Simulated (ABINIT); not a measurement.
# BN (P6_3/mmc): G0W0 in ABINIT against the bands in the self-energy

How does the gap of BN (P6_3/mmc) converge in the bands in the self-energy?

Program: ABINIT 10.8.3. Level of theory: PBE and many-body steps on it, plane waves. Results are calculated unless marked as measured.

The database entry behind the starting cell differs from later determinations by our own check (about 0.3 % short, minor phase), so it need not match the best structure at ambient conditions.

### 1. Starting point

Symmetry: P6_3/mmc, No. 194, hexagonal system. The conventional cell has a = 2.498 Å, b = 2.498 Å, c = 6.636 Å, α = 90.00°, β = 90.00°, γ = 120.00°. Nearest to B lie 3 N at 1.44 Å. N has 3 B at 1.44 Å nearest. Farther neighbours and most contacts between anions are not listed.

The cell and positions come from the Crystallography Open Database and are kept as given unless a step says otherwise.

### 2. Screening, 3×3×2 mesh, 66 bands, screening to 176.9 eV

This step: ABINIT 10.8.3; RPA screening on PBE, plane waves, norm-conserving pseudopotentials.

The RPA dielectric matrix is built and inverted for each q.

Input file run.abi:

```
acell 3*1.0 Angstrom
rprim 
  2.498240000029 -0.000000000007 0.000000000000
  -1.249120000009 2.163539304779 0.000000000000
  0.000000000000 0.000000000000 6.635700000000
ntypat 2
znucl 5 7
natom 4
typat 1 1 2 2
xred 
  0.333333333333 0.666666666667 0.250000000000
  0.666666666667 0.333333333333 0.750000000000
  0.333333333333 0.666666666667 0.750000000000
  0.666666666667 0.333333333333 0.250000000000
pp_dirpath "pseudos"
pseudos "B.upf, N.upf"
ecut 36
ngkpt 3 3 2
nshiftk 1
shiftk 0 0 0
kptopt 1
chksymbreak 0
istwfk *1
occopt 1
irdwfk 1
optdriver 3
nband 66
ecuteps 6.5
inclvkb 2
awtr 1
symchi 1
indata_prefix "in"
outdata_prefix "out"
tmpdata_prefix "tmp"
```

On the command line:

```sh
OMP_NUM_THREADS=1 mpirun -n 4 abinit run.abi > log
```

The program printed:

```text
.Version 10.8.3 of ABINIT. v10.8.2 released Aug 2026.

 Symmetries : space group P6_3/m m c (#194); Bravais hP (primitive hexag.)
[... echo of the input left out ...]
== DATASET  1 ==================================================================
-   mpi_nproc: 4, omp_nthreads: 1 (-1 if OMP is not activated)

--- !DatasetInfo
iteration_state: {dtset: 1, }
dimensions: {natom: 4, nkpt: 6, mband: 66, nsppol: 1, nspinor: 1, nspden: 1, mpw: 2505, }
cutoff_energies: {ecut:  36.0, pawecutdg:  -1.0, }
electrons: {nelect:   1.60000000E+01, charge:   0.00000000E+00, occopt:   1.00000000E+00, tsmear:   1.00000000E-02, }

 SCREENING: Calculation of the susceptibility and dielectric matrices

 Based on a program developped by R.W. Godby, V. Olevano, G. Onida, and L. Reining.
 Incorporated in ABINIT by V. Olevano, G.-M. Rignanese, and M. Torrent.
.Using double precision arithmetic ; gwpc =  8

[... cell and pseudopotentials left out ...]
--------------------------------------------------------------------------------

 ==== K-mesh for the wavefunctions ====
 Number of points in the irreducible wedge :     6
[... list of points left out ...]
 Together with 24 symmetry operations and time-reversal symmetry
 yields    18 points in the full Brillouin Zone.

 ==== Q-mesh for the screening function ====
 Number of points in the irreducible wedge :     6
[... list of points left out ...]
 Together with 24 symmetry operations and time-reversal symmetry
 yields    18 points in the full Brillouin Zone.

 setmesh: FFT mesh size selected  =    15x   15x   48
          total number of points  =        10800

 vcoul_init : cutoff-mode = AUXILIARY_FUNCTION
 q-points for optical limit:   1
     1)      0.000010    0.000020    0.000030

- screening: taking advantage of time-reversal symmetry
- Maximum band index for partially occupied states nbvw = 8
- Remaining bands to be divided among processors   nbcw = 58
- Number of bands treated by each node ~14

 Number of electrons calculated from density =   16.0000; Expected =   16.0000
 average of density, n =  0.066106
 r_s =    1.5342
 omega_plasma =   24.8013 [eV]

 calculating chi0 at frequencies [eV] :
  1    0.000000E+00    0.000000E+00
  2    0.000000E+00    2.480130E+01

--------------------------------------------------------------------------------
  q-point number  1        q = ( 0.000000, 0.000000, 0.000000) [r.l.u.]
--------------------------------------------------------------------------------
[... chi0 elements left out ...]
 For q-point:  0.000010 0.000020 0.000030
  dielectric constant =   4.7213
  dielectric constant without local fields =   5.0869

  Average fulfillment of the sum rule on Im[epsilon] for q-point    1 :     75.18  [%]
[... wings left out ...]
  q-point number  2        q = ( 0.333333, 0.000000, 0.000000) [r.l.u.]
--------------------------------------------------------------------------------
[... chi0 elements left out ...]
  Average fulfillment of the sum rule on Im[epsilon] for q-point    2 :     77.32  [%]

 [... 4 further q-points ...]
```

Run time: 3.5 s. Hardware: 4 MPI ranks of Arm Neoverse V2, shared host; peak memory 0.38 GiB.

This step gave:

```yaml
eps_infinity_with_local_fields_on_this_mesh_along_the_program_s_q_direction: 4.721
the_same_without_local_fields: 5.087
plasma_frequency: 24.80 eV
plane_waves_in_the_screening_matrix: 189
```

Local fields lower ε∞ by 7 %. On a Γ-centred mesh this coarse the value itself is usually too large, while a short band sum pulls it down.

### 3. 16 bands

This step: G0W0 on PBE, plane waves, norm-conserving pseudopotentials.

Changes to run.abi since step 2:

```diff
@@ -25,8 +25,17 @@
 irdwfk 1
-optdriver 3
-nband 66
+optdriver 4
+nband 16
+gwcalctyp 0
+ecutsigx 36
+symsigma 1
+nkptgw 2
+kptgw 
+  0.3333333333 0.3333333333 0.5000000000
+  0.0000000000 0.0000000000 0.0000000000
+bdgw 
+  7 10
+  7 10
 ecuteps 6.5
-inclvkb 2
-awtr 1
-symchi 1
+irdscr 1
+ppmodel 1
 indata_prefix "in"
```

The program printed:

```text
.Version 10.8.3 of ABINIT. v10.8.2 released Aug 2026.

 Symmetries : space group P6_3/m m c (#194); Bravais hP (primitive hexag.)
[... echo of the input left out ...]
== DATASET  1 ==================================================================
-   mpi_nproc: 4, omp_nthreads: 1 (-1 if OMP is not activated)

--- !DatasetInfo
iteration_state: {dtset: 1, }
dimensions: {natom: 4, nkpt: 6, mband: 16, nsppol: 1, nspinor: 1, nspden: 1, mpw: 2505, }
cutoff_energies: {ecut:  36.0, pawecutdg:  -1.0, }
electrons: {nelect:   1.60000000E+01, charge:   0.00000000E+00, occopt:   1.00000000E+00, tsmear:   1.00000000E-02, }

 SIGMA: Calculation of the GW corrections

 Based on a program developped by R.W. Godby, V. Olevano, G. Onida, and L. Reining.
 Incorporated in ABINIT by V. Olevano, G.-M. Rignanese, and M. Torrent.
.Using double precision arithmetic ; gwpc =  8

[... cell and pseudopotentials left out ...]
--------------------------------------------------------------------------------

 ==== K-mesh for the wavefunctions ====
 Number of points in the irreducible wedge :     6
[... list of points left out ...]
 Together with 24 symmetry operations and time-reversal symmetry
 yields    18 points in the full Brillouin Zone.

 ==== Q-mesh for screening function ====
 Number of points in the irreducible wedge :     6
[... list of points left out ...]
 Together with 24 symmetry operations and time-reversal symmetry
 yields    18 points in the full Brillouin Zone.

 vcoul_init : cutoff-mode = AUXILIARY_FUNCTION
 q-points for optical limit:   1
     1)      0.000010    0.000020    0.000030
 setmesh: FFT mesh size selected  =    24x   24x   72
          total number of points  =        41472

 Number of electrons calculated from density =   16.0000; Expected =   16.0000
 average of density, n =  0.066106
 r_s =    1.5342
 omega_plasma =   24.8013 [eV]

 === KS Band Gaps ===
  >>>> For spin  1
   Minimum direct gap =   4.6865 [eV], located at k-point      :   0.3333  0.3333  0.5000
   Fundamental gap    =   4.6865 [eV], Top of valence bands at :   0.3333  0.3333  0.5000
                                       Bottom of conduction at :   0.3333  0.3333  0.5000
 SIGMA fundamental parameters:
 PLASMON POLE MODEL  1
 number of plane-waves for SigmaX                 2481
 number of plane-waves for SigmaC and W            189
 number of plane-waves for wavefunctions          2481
 number of bands                                    16
 number of independent spin polarizations            1
 number of spinorial components                      1
 number of k-points in IBZ                           6
 number of q-points in IBZ                           6
 number of symmetry operations                      24
 number of k-points in BZ                           18
 number of q-points in BZ                           18
 number of frequencies for dSigma/dE                 9
 frequency step for dSigma/dE [eV]                0.25
 number of omega for Sigma on real axis              0
 max omega for Sigma on real axis  [eV]           0.00
 zcut for avoiding poles [eV]                     0.10

 EPSILON^-1 parameters (SCR file):
 dimension of the eps^-1 matrix on file            189
 dimension of the eps^-1 matrix used               189
 number of plane-waves for wavefunctions          2481
 number of bands                                    66
 number of q-points in IBZ                           6
 number of frequencies                               2
 number of real frequencies                          1
 number of imag frequencies                          1

 matrix elements of self-energy operator (all in [eV])

 Perturbative Calculation

--- !SelfEnergy_ee
iteration_state: {dtset: 1, }
kpoint     : [   0.333,    0.333,    0.500, ]
spin       : 1
KS_gap     :    4.686
QP_gap     :    6.149
Delta_QP_KS:    1.463
data: !SigmaeeData |
     Band     E0 <VxcDFT>   SigX SigC(E0)      Z dSigC/dE  Sig(E)    E-E0       E
        7   2.846 -16.653 -19.445   3.764   0.825  -0.212 -15.852   0.802   3.648
        8   2.846 -16.653 -19.445   3.764   0.825  -0.212 -15.852   0.802   3.648
        9   7.533 -10.898  -5.334  -2.913   0.854  -0.170  -8.633   2.265   9.797
       10   7.533 -10.898  -5.334  -2.913   0.854  -0.170  -8.633   2.265   9.797

--- !SelfEnergy_ee
iteration_state: {dtset: 1, }
kpoint     : [   0.000,    0.000,    0.000, ]
spin       : 1
KS_gap     :    6.597
QP_gap     :    7.207
Delta_QP_KS:    0.610
data: !SigmaeeData |
     Band     E0 <VxcDFT>   SigX SigC(E0)      Z dSigC/dE  Sig(E)    E-E0       E
        7   1.549 -18.475 -22.332   4.676   0.833  -0.200 -17.792   0.683   2.232
        8   1.549 -18.475 -22.332   4.676   0.833  -0.200 -17.792   0.683   2.232
        9   8.146  -8.633  -4.490  -2.664   0.874  -0.144  -7.339   1.293   9.439
       10  13.178 -13.714  -7.123  -3.021   0.836  -0.197 -10.731   2.984  16.162

== END DATASET(S) ==============================================================
================================================================================

 -outvars: echo values of variables after computation  --------
           etotal      0.0000000000E+00
            nband          16
             nkpt           6
          spgroup         194
 [... the other variables as echoed above ...]

 Calculation completed.
```

Run time: 2.3 s. Hardware: 4 MPI ranks; peak memory 0.11 GiB; 8.8 s of CPU time.

Numbers from this step:

```yaml
g0w0_gap_on_the_points_computed: 5.791 eV
starting_gap_on_the_mesh: 4.686 eV
k_of_the_valence_top: 0.3333, 0.3333, 0.5
k_of_the_conduction_bottom: 0, 0, 0
z_at_the_valence_top: 0.825
z_at_the_conduction_bottom: 0.874
least_direct_g0w0_gap_on_the_computed_points: 6.149 eV
```

### 4. 22 bands

The self-energy is evaluated for the states that the input lists, and the levels follow from it, in one-shot runs by the linearised quasiparticle equation.

Changes to run.abi since step 3:

```diff
@@ -26,3 +26,3 @@
 optdriver 4
-nband 16
+nband 22
 gwcalctyp 0
```

The program printed:

```text
.Version 10.8.3 of ABINIT. v10.8.2 released Aug 2026.

 Symmetries : space group P6_3/m m c (#194); Bravais hP (primitive hexag.)
[... echo of the input left out ...]
== DATASET  1 ==================================================================
-   mpi_nproc: 4, omp_nthreads: 1 (-1 if OMP is not activated)

--- !DatasetInfo
iteration_state: {dtset: 1, }
dimensions: {natom: 4, nkpt: 6, mband: 22, nsppol: 1, nspinor: 1, nspden: 1, mpw: 2505, }
cutoff_energies: {ecut:  36.0, pawecutdg:  -1.0, }
electrons: {nelect:   1.60000000E+01, charge:   0.00000000E+00, occopt:   1.00000000E+00, tsmear:   1.00000000E-02, }

 SIGMA: Calculation of the GW corrections

 Based on a program developped by R.W. Godby, V. Olevano, G. Onida, and L. Reining.
 Incorporated in ABINIT by V. Olevano, G.-M. Rignanese, and M. Torrent.
.Using double precision arithmetic ; gwpc =  8

[... cell and pseudopotentials left out ...]
--------------------------------------------------------------------------------

 ==== K-mesh for the wavefunctions ====
 Number of points in the irreducible wedge :     6
[... list of points left out ...]
 Together with 24 symmetry operations and time-reversal symmetry
 yields    18 points in the full Brillouin Zone.

 ==== Q-mesh for screening function ====
 Number of points in the irreducible wedge :     6
[... list of points left out ...]
 Together with 24 symmetry operations and time-reversal symmetry
 yields    18 points in the full Brillouin Zone.

 vcoul_init : cutoff-mode = AUXILIARY_FUNCTION
 q-points for optical limit:   1
     1)      0.000010    0.000020    0.000030
 setmesh: FFT mesh size selected  =    24x   24x   72
          total number of points  =        41472

 Number of electrons calculated from density =   16.0000; Expected =   16.0000
[...]
number of omega for Sigma on real axis              0
 max omega for Sigma on real axis  [eV]           0.00
 zcut for avoiding poles [eV]                     0.10

 EPSILON^-1 parameters (SCR file):
 dimension of the eps^-1 matrix on file            189
 dimension of the eps^-1 matrix used               189
 number of plane-waves for wavefunctions          2481
 number of bands                                    66
 number of q-points in IBZ                           6
 number of frequencies                               2
 number of real frequencies                          1
 number of imag frequencies                          1

 matrix elements of self-energy operator (all in [eV])

 Perturbative Calculation

--- !SelfEnergy_ee
iteration_state: {dtset: 1, }
kpoint     : [   0.333,    0.333,    0.500, ]
spin       : 1
KS_gap     :    4.686
QP_gap     :    6.167
Delta_QP_KS:    1.481
data: !SigmaeeData |
     Band     E0 <VxcDFT>   SigX SigC(E0)      Z dSigC/dE  Sig(E)    E-E0       E
        7   2.846 -16.653 -19.445   3.350   0.819  -0.220 -16.196   0.457   3.304
        8   2.846 -16.653 -19.445   3.350   0.819  -0.220 -16.196   0.457   3.304
        9   7.533 -10.898  -5.334  -3.280   0.848  -0.179  -8.960   1.938   9.471
[...]
--- !SelfEnergy_ee
iteration_state: {dtset: 1, }
kpoint     : [   0.000,    0.000,    0.000, ]
spin       : 1
KS_gap     :    6.597
QP_gap     :    7.338
Delta_QP_KS:    0.742
data: !SigmaeeData |
     Band     E0 <VxcDFT>   SigX SigC(E0)      Z dSigC/dE  Sig(E)    E-E0       E
[...]
9   8.146  -8.633  -4.490  -2.984   0.869  -0.151  -7.626   1.007   9.153
       10  13.178 -13.714  -7.123  -3.512   0.827  -0.210 -11.169   2.546  15.724

== END DATASET(S) ==============================================================
================================================================================

 -outvars: echo values of variables after computation  --------
           etotal      0.0000000000E+00
            nband          22
             nkpt           6
          spgroup         194
 [... the other variables as echoed above ...]

 Calculation completed.
```

Elapsed: 2.5 s, on 4 MPI ranks; peak memory 0.11 GiB.

Numbers from this step:

```
G0W0 gap on the points computed              : 5.849 eV
starting gap on the mesh                     : 4.686 eV
k of the valence top                         : 0.3333, 0.3333, 0.5
k of the conduction bottom                   : 0, 0, 0
Z at the valence top                         : 0.819
Z at the conduction bottom                   : 0.869
least direct G0W0 gap on the computed points : 6.167 eV
```

The gap on the mesh goes from 4.69 eV to 5.85 eV, a correction of +1.16 eV.

### 5. 42 bands

Changes to run.abi since step 4:

```diff
@@ -26,3 +26,3 @@
 optdriver 4
-nband 22
+nband 42
 gwcalctyp 0
```

The program printed:

```text
.Version 10.8.3 of ABINIT. v10.8.2 released Aug 2026.

 Symmetries : space group P6_3/m m c (#194); Bravais hP (primitive hexag.)
[... echo of the input left out ...]
== DATASET  1 ==================================================================
-   mpi_nproc: 4, omp_nthreads: 1 (-1 if OMP is not activated)

--- !DatasetInfo
iteration_state: {dtset: 1, }
dimensions: {natom: 4, nkpt: 6, mband: 42, nsppol: 1, nspinor: 1, nspden: 1, mpw: 2505, }
cutoff_energies: {ecut:  36.0, pawecutdg:  -1.0, }
[...]
Band     E0 <VxcDFT>   SigX SigC(E0)      Z dSigC/dE  Sig(E)    E-E0       E
[...]
9   8.146  -8.633  -4.490  -3.319   0.864  -0.157  -7.921   0.712   8.858
       10  13.178 -13.714  -7.123  -4.058   0.820  -0.220 -11.637   2.077  15.255

== END DATASET(S) ==============================================================
================================================================================

 -outvars: echo values of variables after computation  --------
           etotal      0.0000000000E+00
            nband          42
             nkpt           6
          spgroup         194
 [... the other variables as echoed above ...]

 Calculation completed.
```

Elapsed: 2.9 s, on 4 MPI ranks; peak memory 0.11 GiB; 11 s of CPU time.

Numbers from this step:

| Quantity | Value |
| --- | --- |
| G0W0 gap on the points computed | 5.986 eV |
| starting gap on the mesh | 4.686 eV |
| k of the valence top | 0.3333, 0.3333, 0.5 |
| k of the conduction bottom | 0, 0, 0 |
| least direct G0W0 gap on the computed points | 6.190 eV |

Against the run before, the gap moves by +0.137 eV.

### 6. 66 bands

Changes to run.abi since step 5:

```diff
@@ -26,3 +26,3 @@
 optdriver 4
-nband 42
+nband 66
 gwcalctyp 0
```

The program printed:

```text
.Version 10.8.3 of ABINIT. v10.8.2 released Aug 2026.

 Symmetries : space group P6_3/m m c (#194); Bravais hP (primitive hexag.)
[... echo of the input left out ...]
== DATASET  1 ==================================================================
-   mpi_nproc: 4, omp_nthreads: 1 (-1 if OMP is not activated)

--- !DatasetInfo
iteration_state: {dtset: 1, }
dimensions: {natom: 4, nkpt: 6, mband: 66, nsppol: 1, nspinor: 1, nspden: 1, mpw: 2505, }
cutoff_energies: {ecut:  36.0, pawecutdg:  -1.0, }
[...]
Band     E0 <VxcDFT>   SigX SigC(E0)      Z dSigC/dE  Sig(E)    E-E0       E
[...]
9   8.146  -8.633  -4.490  -3.421   0.863  -0.159  -8.009   0.624   8.769
       10  13.178 -13.714  -7.123  -4.333   0.818  -0.223 -11.867   1.847  15.025

== END DATASET(S) ==============================================================
================================================================================

 -outvars: echo values of variables after computation  --------
           etotal      0.0000000000E+00
            nband          66
             nkpt           6
          spgroup         194
 [... the other variables as echoed above ...]

 Calculation completed.
```

The job ended after 3.3 s (4 MPI ranks; peak memory 0.4 GiB; 13 s of CPU time).

This step gave:

| Item | Value |
| --- | --- |
| G0W0 gap on the points computed | 6.104 eV |
| starting gap on the mesh | 4.686 eV |
| k of the valence top | 0.3333, 0.3333, 0.5 |
| k of the conduction bottom | 0, 0, 0 |
| least direct G0W0 gap on the computed points | 6.235 eV |

Against the run before, the gap moves by +0.118 eV.

### 7. Side by side

Times are wall times on 4 MPI ranks of Arm Neoverse V2, shared host, good to a factor of about two. A run's time includes the screening step that it read.

| run | mesh | bands | screening cutoff (eV) | DFT gap (eV) | gap on the mesh (eV) | direct (eV) | ε∞ used | time |
| --- | --- | --- | --- | --- | --- | --- | --- | --- |
| 16 bands | 3×3×2 | 16 | 176.9 | 4.686 | 5.791 | 6.149 | 4.72 | 5.8 s |
| 22 bands | 3×3×2 | 22 | 176.9 | 4.686 | 5.849 | 6.167 | 4.72 | 5.9 s |
| 42 bands | 3×3×2 | 42 | 176.9 | 4.686 | 5.986 | 6.190 | 4.72 | 6.3 s |
| 66 bands | 3×3×2 | 66 | 176.9 | 4.686 | 6.104 | 6.235 | 4.72 | 6.8 s |

### 8. What came out

```
16 bands     : 5.791 eV
22 bands     : 5.849 eV
42 bands     : 5.986 eV
66 bands     : 6.104 eV
known limits : not at the basis limit; coarse k mesh
```

**Reading.** The setting moved: bands in the self-energy. From 16 bands to 66 bands the gap moves by +0.31 eV. The last step still moves it by +0.118 eV. Bands and screening cutoff are coupled, so a series along one setting does not show full convergence. Bands and cutoff are finite, so the gap is not at the basis limit. The miss can reach some tenths of an eV and take either sign; the mesh is an error of its own. In the G0W0 runs levels were corrected at 2 k points alone, so a gap called «on the mesh» is the least over those, and an edge elsewhere would be missed. The 3×3×2 mesh is coarse for this cell, which bears on the long-range parts of exchange and screening.

[Paths, hosts, dates, memory and timing lines, banners, echoed tables and standing remarks are left out of the program output.]

[Logs are printed without paths, hosts, clocks, repeated set-up lines and the standing remarks that a program may print on its own settings, such as how far it seeks lower states.]

[Runs of the session that timed out or met a known fault of the program may be left out.]

[Hosts, paths, dates, database ids (printed as entryN), source tags and the programs' standing remarks are cut or masked in the printed files.]

[G0W0 gaps are taken among the corrected bands and points alone; a level outside them can change the order at an edge.]

[Where the unnamed code stands beside ABINIT at settings called matched, ABINIT's density can come from a denser mesh and the files from another edition; pairs whose starting gaps differed by over 0.03 eV were left out, so agreement reads better than it is.]
